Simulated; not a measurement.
## Starting-point dependence of the GW gap of CsSnBr3 (Pm-3m)

Aim: G0W0 for CsSnBr3 (Pm-3m) on several starting functionals, at one mesh, band count and screening cutoff.

Calculated with an electronic-structure code; G0W0 on several functionals, plane waves, PAW.

In doubt: masses and optical values from hybrid runs of this build are listed as unsure (steps 3, 4), which bears on the screening that GW takes from such a start.

### 1. Starting point

The structure is cubic, space group Pm-3m (No. 221). The conventional cell has a = 5.839 Å, b = 5.839 Å, c = 5.839 Å, α = 90.00°, β = 90.00°, γ = 90.00°. Nearest to Cs lie 12 Br at 4.13 Å. Sn has 6 Br at 2.92 Å nearest. Nearest to Br lie 2 Sn at 2.92 Å and 4 Cs at 4.13 Å. Farther neighbours and most contacts between anions are not listed.

The cell and positions are those that the Materials Project relaxed with its own functionals (PBE, PBE+U or r2SCAN), kept fixed. Spin-orbit coupling is left out unless a step names it.

### 2. G0W0 on PBE

G0W0 replaces the xc potential by the self-energy, built once from these orbitals. Only a window of levels is corrected, while the sums run over the empty bands that the input names. This step takes hard PAW files.

This step: G0W0 on PBE, plane waves, PAW.

input.yaml

```yaml
crystal:
  lattice:
    - [5.83900561, 0.0, 0.0]
    - [0.0, 5.83900561, 0.0]
    - [0.0, 0.0, 5.83900561]
  atoms:
    - { symbol: Cs, position: [0.0, 0.0, 0.0] }
    - { symbol: Sn, position: [0.5, 0.5, 0.5] }
    - { symbol: Br, position: [0.5, 0.0, 0.5] }
    - { symbol: Br, position: [0.5, 0.5, 0.0] }
    - { symbol: Br, position: [0.0, 0.5, 0.5] }
kpoints:
  mp_grid: { grid: [4, 4, 4] }
hamiltonian:
  xc: pbe
  pseudopotentials: { kind: paw, source: dft }
scf:
  occupations: { method: fixed }
gw:
  n_empty_bands: 914
  ecut_chi: 160.0
  qp_bands: [v2, c2]
  qp_kpoints: band_edges
  screening: { model: contour_deformation }
```

On the command line:

```sh
$ dft run input.yaml --threads 4 --pin off --max-ram 138240MiB --backend cuda --events-out ev --progress --plain --runs-dir out --devices 1 --max-vram 26GiB
```

Numbers of over 12 decimals in the logs are rounded to 6 here.

The log of the run:

```text
GPUs: using 1 of 1 available (devices: 1).
Engine: dft, x86_64-unknown-linux-gnu
Pseudopotentials: kind: paw
Pseudopotential: Cs, paw, valence charge 9, recommended cutoff 520 eV (normal), Cs.paw
Pseudopotential: Sn, paw, valence charge 22, recommended cutoff 640 eV (normal), Sn.paw
Pseudopotential: Br, paw, valence charge 17, recommended cutoff 680 eV (normal), Br.paw
Functional definition: PBE
  parameter kappa = 0.804
  parameter beta = 0.066725
  exchange = pbe_x(kappa = kappa, mu = beta*pi^2/3)
  correlation = pbe_c(beta = beta)
device memory: the entry about to start is reckoned to put 5.6 GiB on a device that reports 71.6 GiB free (of which the cap on the GPU budget leaves the run 26.0 GiB)
GPU FFT provider: cuFFT
GPU libraries: cuBLAS 13.8.2, cuFFT 12.4.0, cuSOLVER 12.3.4
Crystal: 5 atoms, lattice volume = 199.075 Å³
Basis set: ecut = 680 eV, 8121 PW (Γ)
Bands: 50, of which v1, the nominal top of the filled ones, is band 41 counted from 1 (40 counted from 0)
Symmetry: 48 space group operations
Space group: Pm-3m (ITA 221), of the structure as read, at distance tolerance 5.8e-5 Å
k-points: 10 of 64
Non-local potential: Cs, projectors of the file, l = 0: 3, l = 1: 2, l = 2: 2, l = 3: 3
Non-local potential: Sn, projectors of the file, l = 0: 3, l = 1: 3, l = 2: 3, l = 3: 2
Non-local potential: Br, projectors of the file, l = 0: 2, l = 1: 2, l = 2: 3, l = 3: 1
PAW form: soft (Blöchl's): semilocal exchange-correlation on the pseudo side does not see the compensation charge
PAW one-centre angular grid: Cs, 194 points (default); XC on 64 Gauss nodes
PAW one-centre angular grid: Sn, 590 points (default); XC on 64 Gauss nodes
PAW one-centre angular grid: Br, 590 points (default); XC on 64 Gauss nodes
Initial density: superposition of atomic densities (chi_scale 0.1, normalization cell, long waves kept (reshape's long-wave potential 0.00 eV rms))
Initial wavefunctions: pseudopotential atomic-orbital guess
GPU buffer pool allocated for 125000 grid points (all kernels)
GPU transforms: local potential and band sums: pruned to the plane-wave sphere, on 50×50×50
Functional: x = pbe(κ = 0.804, μ = 0.219515), c = pbe(β = 0.066725)
SCF iter   1: F=—  HF=-33842.435493 eV  |F-HF|=—  |Δ(HF+E_count)|=         —  Δρ=5.76e-2  dr2=1.01e1  ethr=3.10e-3  ⟨swp⟩=10.1  Hψ=2208  notcnv=0  defer=62
preconditioner: auto → Resta (q_TF=auto, 2.353 Å⁻¹)  ε∞=3.1  [insulator: Δε(μ)=0.000 eV  Ē_g=10.302 eV  n_scr=32 (ndim 8)  ℏωp=14.9 eV  f_vac=0.148  ε∞_Penn≈3.1]
SCF iter   2: F=—  HF=-33838.881860 eV  |F-HF|=—  |Δ(HF+E_count)|=    3.55e0  Δρ=1.57e-2  dr2=9.99e-1  ethr=3.10e-3  ⟨swp⟩=5.7  Hψ=1370  notcnv=0  defer=65
SCF iter   3: F=—  HF=-33838.406690 eV  |F-HF|=—  |Δ(HF+E_count)|=   4.75e-1  Δρ=6.19e-3  dr2=1.64e-1  ethr=1.22e-3  ⟨swp⟩=5.1  Hψ=1011  notcnv=0  defer=66
SCF iter   4: F=—  HF=-33838.347943 eV  |F-HF|=—  |Δ(HF+E_count)|=   5.87e-2  Δρ=2.00e-3  dr2=1.50e-2  ethr=2.00e-4  ⟨swp⟩=4.9  Hψ=1150  notcnv=0  defer=69
SCF iter   5: F=—  HF=-33838.347278 eV  |F-HF|=—  |Δ(HF+E_count)|=   6.66e-4  Δρ=5.27e-4  dr2=6.80e-4  ethr=1.83e-5  ⟨swp⟩=4.7  Hψ=981  notcnv=0  defer=69
SCF iter   6: F=—  HF=-33838.347556 eV  |F-HF|=—  |Δ(HF+E_count)|=   2.78e-4  Δρ=2.01e-4  dr2=5.57e-5  ethr=8.29e-7  ⟨swp⟩=4.0  Hψ=1077  notcnv=0  defer=69
SCF iter   7: F=—  HF=-33838.347635 eV  |F-HF|=—  |Δ(HF+E_count)|=   7.88e-5  Δρ=3.82e-5  dr2=3.60e-6  ethr=6.80e-8  ⟨swp⟩=3.6  Hψ=1072  notcnv=0  defer=67
SCF iter   8: F=—  HF=-33838.347638 eV  |F-HF|=—  |Δ(HF+E_count)|=   3.90e-6  Δρ=6.72e-6  dr2=1.54e-7  ethr=4.38e-9  ⟨swp⟩=3.9  Hψ=1084  notcnv=0  defer=67
SCF iter   9: F=-33838.347639 eV  HF=-33838.347639 eV  |F-HF|=1.76e-8  |Δ(HF+E_count)|=   3.54e-7  Δρ=1.59e-6  dr2=8.06e-9  ethr=1.22e-10  ⟨swp⟩=28.8  Hψ=4195  notcnv=0
SCF 1 converged in 9 iterations: F = -33838.347639 eV  dr2 = 8.06e-9
  greatest PAW one-centre occupation: 1.000 electrons in one spin orbital (limit 2), on the Sn atom at site 1 (counted from 0), in its partial waves of l = 0
device memory: the entry about to start is reckoned to put 7.0 GiB (of the 7.1 GiB reckoned in all, the device holds 0.1 GiB already) on a device that reports 71.4 GiB free (of which the cap on the GPU budget leaves the run 25.9 GiB)
NSCF: frozen V_eff on 10 k-points
the band table was solved once the SCF had ended and its energy, with any forces and stress, was formed, with the checks that follow a solve (2313 applications of the Hamiltonian). They found nothing against the state; the energy, forces and stress were not computed again (output.eigenvalues in the input reference)
device memory: the entry about to start is reckoned to put 12.4 GiB on a device that reports 71.0 GiB free (of which the cap on the GPU budget leaves the run 26.0 GiB)
NSCF: frozen V_eff on 10 k-points
G₀W₀ screening: q 1/10
[... further progress lines ...]
SCF converged after 9 iterations
Free energy (F): -33838.347639 eV
Harris-Foulkes:  -33838.347639 eV  (|F-HF|=1.76e-8)
Internal energy: -33838.347639 eV  (E = F + TS)
E sigma→0 (E₀):  -33838.347639 eV
Fermi energy:    5.890400 eV
--- Per-component energies (eV) ---
  E_band       = -2617.467896
  E_kinetic    = 1559.238408
  E_local      = -17750.227241  (includes V_loc(G=0)·N_el)
  E_nonlocal   = -2138.864979
  E_hartree    = 7194.439553
  E_xc         = -835.281791
  E_vxc        = -815.808430  (∫ρ·V_xc dr)
  E_paw        = -14295.827373  (= ΣΔE_a)
  E_vpaw       = 2139.322520  (= ΣTr[D̂ρ^β])
  E_aug_tail   = -0.000449  (compensation charges beyond the density's cutoff)
  E_ewald      = -7571.823768
  E_smearing   = -0.000000  (= −TS)
  E_closure    = 0.000000  (closes the sum)
  Σ components = -33838.347639   (vs F -33838.347639, Δ=0.00e0)
--- Band table (eV; the first three rows and the last of 10) ---
  k-point 0: bands = [... 37 lower, 2.8929, 3.0234, 3.0234, 3.0234, 8.1383, 9.1782, 9.1782, 9.8270, ... 5 higher]
  k-point 1: bands = [... 37 lower, 2.8243, 2.9574, 2.9574, 3.1283, 8.7093, 9.1111, 9.5661, 9.6312, ... 5 higher]
  k-point 2: bands = [... 37 lower, 2.7590, 2.9068, 2.9068, 3.9012, 7.3734, 9.5724, 10.2073, 10.2200, ... 5 higher]
  k-point 9: bands = [... 37 lower, 3.3903, 3.3903, 3.3903, 5.8904, 6.3899, 6.3899, 6.3899, 9.6252, ... 5 higher]
--- G₀W₀: contour deformation, 8 samples at zero and on the imaginary axis and 2 off it, 64 q-points, 914 empty bands' worth ---
  eigenvalues of the whole cell's RPA ε∞ on this k-mesh (on a slab, of 1 + 4πα/V) = 23.3130, 23.3130, 23.3130; static W/v taken at q = 0 is 0.042894
  bands read: the sum over 955 bands ends inside a degenerate multiplet in 2 slots, whose members it reads at an even weight; the widest, k=9: bands 954 to 956 (counted from 1) at 2/3 each
  gw.qp_kpoints: band_edges: 3 of 10 stored k-points solved, in 1 pass; an edge of the gap read off the rows below is read off those points alone
    valence top: of the k-points left out ik 5 came nearest to being solved in a further pass, in band 41 (counted from 1, as in the quasiparticle table): it holds the edge there only if its correction is more favourable than any solved in that band by at least 0.971 eV; those differ by 0.613 eV
    conduction bottom: of the k-points left out ik 5 came nearest to being solved in a further pass, in band 43 (counted from 1, as in the quasiparticle table): it holds the edge there only if its correction is more favourable than any solved in that band by at least 0.527 eV; those differ by 0.107 eV
  `?` marks the rows in doubt; gw_qp.tsv's column doubts and the gw_qp event give each row's grounds
    ik  band        ε_KS         Σx   Σc(E_QP)       V_xc       Z   E_QP_lin       E_QP  E_QP is
     0    40      3.0234   -19.2724     2.7197   -15.4672  0.6858     1.9377     1.9379  root
     0    41      3.0234   -19.2724     2.7197   -15.4672  0.6858     1.9377     1.9379  root
     0    42      8.1383    -3.7524    -3.4647    -7.2748  0.7640     8.1962     8.1959  root
     0    43      9.1782    -3.4264    -3.4679    -7.0793  0.7627     9.3668     9.3632  root
     8    40      3.3841   -19.5759     2.6666   -15.7877  0.6906     2.2717     2.2624  root
     8    41      5.0987   -17.6043     0.5460   -16.4868  0.7145     4.5089     4.5271  root
     8    42      6.6601    -8.4254    -3.5426   -12.0523  0.7250     6.7449     6.7444  root
     8    43      6.6601    -8.4254    -3.5426   -12.0523  0.7250     6.7449     6.7444  root
     9    40      3.3903   -19.5952     2.6642   -15.8093  0.6908     2.2780     2.2686  root
     9    41      5.8904   -18.0533     0.2545   -17.3259  0.7197     5.3484     5.4176  root ?
     9    42      6.3899    -7.9760    -3.5012   -11.5550  0.7289     6.4681     6.4676  root
     9    43      6.3899    -7.9760    -3.5012   -11.5550  0.7289     6.4681     6.4676  root
```

The job ended after 66 s (1 × NVIDIA H100 80GB HBM3 (shared by 3 runs) with 4 threads of AMD EPYC 7R13 (Zen 3), shared host; peak memory 4.3 GiB; 84 s of CPU time).

This step gave:

| Property | Result |
| --- | --- |
| bands summed | 955 |
| RPA ε∞ on this mesh (eigenvalues) | 23.31, 23.31, 23.31 |
| plane waves in the screening matrix | 925 |
| q-points in the mesh | 64 |
| G0W0 gap on the mesh | 1.050 eV |
| k of the valence top | -0.5, -0.5, -0.5 |
| k of the conduction bottom | -0.5, -0.5, -0.5 |
| starting gap on the mesh | 0.4995 eV |
| Z at the valence top | 0.7197 |
| Z at the conduction bottom | 0.7289 |
| least direct G0W0 gap on the computed points | 1.050 eV |

The gap on the mesh goes from 0.50 eV to 1.05 eV, a correction of +0.55 eV. The program marks an edge row as in doubt. Between the two edge states, bare exchange in place of the xc potential would open the gap by 4.31 eV, and correlation takes back 3.76 eV.

### 3. G0W0 on HSE06

One-shot GW remembers its start. Another functional's orbitals and levels show by how much.

This step: G0W0 on HSE06, plane waves, PAW.

Edit input.yaml of step 2 so:

```diff
@@ -14,3 +14,3 @@
 hamiltonian:
-  xc: pbe
+  xc: hse06
   pseudopotentials: { kind: paw, source: dft }
```

The log of the run:

```text
GPUs: using 1 of 1 available (devices: 1).
[...]
davidson cushion auto → on  (no smearing: the cushion is to keep the highest requested band from converging to the state above it; pin scf.eigensolver.cushion to override)
[...]
GPU FFT provider: cuFFT
GPU libraries: cuBLAS 13.8.2, cuFFT 12.4.0, cuSOLVER 12.3.4
Crystal: 5 atoms, lattice volume = 199.075 Å³
Basis set: ecut = 680 eV, 8121 PW (Γ)
Bands: 50, of which v1, the nominal top of the filled ones, is band 41 counted from 1 (40 counted from 0)
[... 1 set-up line as in the run before ...]
[...]
k-points: 10 of 64
[...]
GPU buffer pool allocated for 125000 grid points (all kernels)
[...]
SCF iter   1: F=—  HF=-33842.135567 eV  |F-HF|=—  |Δ(HF+E_count)|=         —  Δρ=5.69e-2  dr2=9.77e0  ethr=1.00e-1  ⟨swp⟩=8.1  Hψ=1579  notcnv=0
[...]
SCF iter   6: F=-33838.348017 eV  HF=-33838.348004 eV  |F-HF|=1.32e-5  |Δ(HF+E_count)|=   1.97e-5  Δρ=1.06e-4  dr2=1.45e-5  ethr=3.34e-7  ⟨swp⟩=4.2  Hψ=1390  notcnv=0  defer=1
SCF 1 stopped early in 6 iterations: F = -33838.348017 eV  dr2 = 1.45e-5
[...]
GPU FFT provider: cuFFT
GPU libraries: cuBLAS 13.8.2, cuFFT 12.4.0, cuSOLVER 12.3.4
[...]
GPU buffer pool allocated for 125000 grid points (all kernels)
[...]
Free energy (F): -33853.130624 eV
Frozen-core exchange: fock
[...]
Internal energy: -33853.130624 eV  (E = F + TS)
E sigma→0 (E₀):  -33853.130624 eV
Fermi energy:    5.651394 eV
[...]
--- Band table (eV; the first three rows and the last of 10) ---
  k-point 0: bands = [... 37 lower, 2.0170, 2.1824, 2.1824, 2.1824, 8.4321, 9.4803, 9.4803, 10.1551]
  k-point 1: bands = [... 37 lower, 1.9508, 2.1081, 2.1081, 2.3972, 9.0207, 9.4874, 9.8842, 9.9554]
  k-point 2: bands = [... 37 lower, 1.8874, 2.0513, 2.0513, 3.3662, 7.6191, 9.9156, 10.5177, 10.5790]
  k-point 9: bands = [... 37 lower, 2.5570, 2.5570, 2.5570, 5.6514, 6.5831, 6.5831, 6.5831, 9.9531]
  guard bands above this table: 5 of the run's 50 bands. The solve was not asked for them (output.publish_guard_bands: true or output.eigenvalues: true publishes all)
[...]
0    40      2.1824   -19.2953     2.3353   -16.3569  0.7322     1.5496     1.5793  root
     0    41      2.1824   -19.2953     2.3353   -16.3569  0.7322     1.5496     1.5793  root
     0    42      8.4321    -3.6475    -3.2847    -6.9231  0.8039     8.4231     8.4231  root
     0    43      9.4803    -3.2631    -3.2422    -6.6039  0.8034     9.5794     9.5790  root
     8    40      2.5511   -19.5788     2.3058   -16.6458  0.7370     1.8910     1.9240  root
     8    41      4.7803   -17.5793     0.3950   -16.7336  0.7591     4.3174     4.3295  root
     8    42      6.8603    -8.1188    -3.4294   -11.5993  0.7676     6.9115     6.9113  root
     8    43      6.8603    -8.1188    -3.4294   -11.5993  0.7676     6.9115     6.9113  root
     9    40      2.5570   -19.5952     2.3044   -16.6640  0.7370     1.8973     1.9302  root
     9    41      5.6514   -18.0093     0.1025   -17.4554  0.7638     5.1883     5.1999  root
     9    42      6.5831    -7.7390    -3.3843   -11.1690  0.7709     6.6287     6.6286  root
     9    43      6.5831    -7.7390    -3.3843   -11.1690  0.7709     6.6287     6.6286  root
```

Run time: 2.8 min. Hardware: 1 × NVIDIA H100 80GB HBM3 (shared by 3 runs) with 4 threads; peak memory 5.1 GiB; 4.2 min of CPU time.

Numbers from this step:

- bands summed: 955
- RPA ε∞ on this mesh (eigenvalues): 8.729, 8.729, 8.729
- plane waves in the screening matrix: 925
- q-points in the mesh: 64
- G0W0 gap on the mesh: 1.429 eV
- k of the valence top: -0.5, -0.5, -0.5
- k of the conduction bottom: -0.5, -0.5, -0.5
- starting gap on the mesh: 0.9317 eV
- Z at the valence top: 0.7638
- Z at the conduction bottom: 0.7709
- least direct G0W0 gap on the computed points: 1.429 eV

Against the run with 4×4×4 mesh, 914 empty bands, screening to 160 eV, hard PAW files on PBE, the gap moves by +0.38 eV, while the start moved by +0.43 eV.

### 4. G0W0 on PBE0

This step: G0W0 on PBE0, plane waves, PAW.

Edit input.yaml of step 3 so:

```diff
@@ -14,3 +14,3 @@
 hamiltonian:
-  xc: hse06
+  xc: pbe0
   pseudopotentials: { kind: paw, source: dft }
```

The log of the run:

```text
GPUs: using 1 of 1 available (devices: 1).
[...]
GPU FFT provider: cuFFT
GPU libraries: cuBLAS 13.8.2, cuFFT 12.4.0, cuSOLVER 12.3.4
Crystal: 5 atoms, lattice volume = 199.075 Å³
Basis set: ecut = 680 eV, 8121 PW (Γ)
Bands: 50, of which v1, the nominal top of the filled ones, is band 41 counted from 1 (40 counted from 0)
[... 1 set-up line as in the run before ...]
[...]
k-points: 10 of 64
[...]
8    42      7.1706    -8.0957    -3.3105   -11.2724  0.7985     7.0371     7.0367  root
     8    43      7.1706    -8.0957    -3.3105   -11.2724  0.7985     7.0371     7.0367  root
     9    40      2.1773   -19.5921     2.0850   -17.0387  0.7690     1.7027     1.7089  root
     9    41      5.3626   -18.0325     0.0135   -17.7280  0.7947     5.0700     5.0716  root
     9    42      6.8863    -7.7229    -3.2680   -10.8557  0.8015     6.7515     6.7511  root
     9    43      6.8863    -7.7229    -3.2680   -10.8557  0.8015     6.7515     6.7511  root
[key lines of the parts left out:]
Free energy (F): -33851.216179 eV
Fermi energy:    5.362621 eV
```

Elapsed: 2.5 min, on 1 × NVIDIA H100 80GB HBM3 (shared by 3 runs) with 4 threads; peak memory 5 GiB.

Numbers from this step:

```
bands summed                                 : 955
RPA ε∞ on this mesh (eigenvalues)            : 5.874, 5.874, 5.874
plane waves in the screening matrix          : 925
G0W0 gap on the mesh                         : 1.679 eV
k of the valence top                         : -0.5, -0.5, -0.5
k of the conduction bottom                   : -0.5, -0.5, -0.5
starting gap on the mesh                     : 1.524 eV
least direct G0W0 gap on the computed points : 1.679 eV
```

Against the run with 4×4×4 mesh, 914 empty bands, screening to 160 eV, hard PAW files on HSE06, the gap moves by +0.25 eV, while the start moved by +0.59 eV.

### 5. The starts together

All on the 4×4×4 mesh with 914 empty bands and screening to 160 eV. Times are wall times on 1 × NVIDIA H100 80GB HBM3 (shared by 3 runs) with 4 threads of AMD EPYC 7R13 (Zen 3), shared host, good to a factor of about two.

```
start  starting gap (eV)  shift (eV)  G0W0 gap (eV)  RPA ε∞ (harmonic mean)  Z (valence, conduction)     time
  PBE               0.50       +0.55           1.05                   23.31               0.72, 0.73     66 s
HSE06               0.93       +0.50           1.43                    8.73               0.76, 0.77  2.8 min
 PBE0               1.52       +0.16           1.68                    5.87               0.79, 0.80  2.5 min
```

The parts of the quasiparticle energy at the two band edges (eV; QP = start + Σx + Σc − Vxc):

```
  run               edge  start      Σx     Σc     Vxc     Z    QP
  PBE        valence top   5.89  -18.05   0.25  -17.33  0.72  5.42
  PBE  conduction bottom   6.39   -7.98  -3.50  -11.55  0.73  6.47
HSE06        valence top   5.65  -18.01   0.10  -17.46  0.76  5.20
HSE06  conduction bottom   6.58   -7.74  -3.38  -11.17  0.77  6.63
 PBE0        valence top   5.36  -18.03   0.01  -17.73  0.79  5.07
 PBE0  conduction bottom   6.89   -7.72  -3.27  -10.86  0.80  6.75
```

For a hybrid start, Vxc holds its share of exact exchange.

### 6. Summary of results

```json
{"G0W0@PBE": "1.05 eV (start 0.50 eV)", "G0W0@HSE06": "1.43 eV (start 0.93 eV)", "G0W0@PBE0": "1.68 eV (start 1.52 eV)", "known limits": "not at the basis limit; no spin-orbit coupling; coarse k mesh"}
```

What this shows: The starting gaps span 1.02 eV and the G0W0 gaps 0.63 eV. Between PBE and PBE0, 0.63 eV of the 1.02 eV survives, 61 %. The smallest correction, +0.16 eV, is on PBE0, the start nearest to reproducing itself. Bands and cutoff are finite, so the gap is not at the basis limit. The miss can reach some tenths of an eV and take either sign; the mesh is an error of its own. The 4×4×4 mesh is coarse for this cell (its supercell is 23 Å along the shortest edge). The RPA ε∞ on it, from the PBE start, is 23.31; such meshes misread the long-range screening, most where the gap is narrow. The program warns that the mesh is coarse for exact exchange, which bears on the hybrid start's gap. This is the ideal cubic cell; many perovskites, halides above all, are cubic only on average, and local tilts or off-centring can widen the gap. The many-body steps are scalar-relativistic: spin-orbit coupling is not in them. The program marks a band-edge row as in doubt, so the gap is less sure than its digits.

[Paths, hosts, dates, memory and timing lines, banners, echoed tables and standing remarks are left out of the program output.]

[Logs are printed without paths, hosts, clocks, repeated set-up lines and the standing remarks that a program may print on its own settings, such as how far it seeks lower states.]

[Runs of the session that timed out or met a known fault of the program may be left out.]

[Cells called generated may have been cut or substituted from an entry of the Crystallography Open Database or the Materials Project.]

[Hosts, paths, dates, database ids (printed as entryN), source tags and the programs' standing remarks are cut or masked in the printed files.]
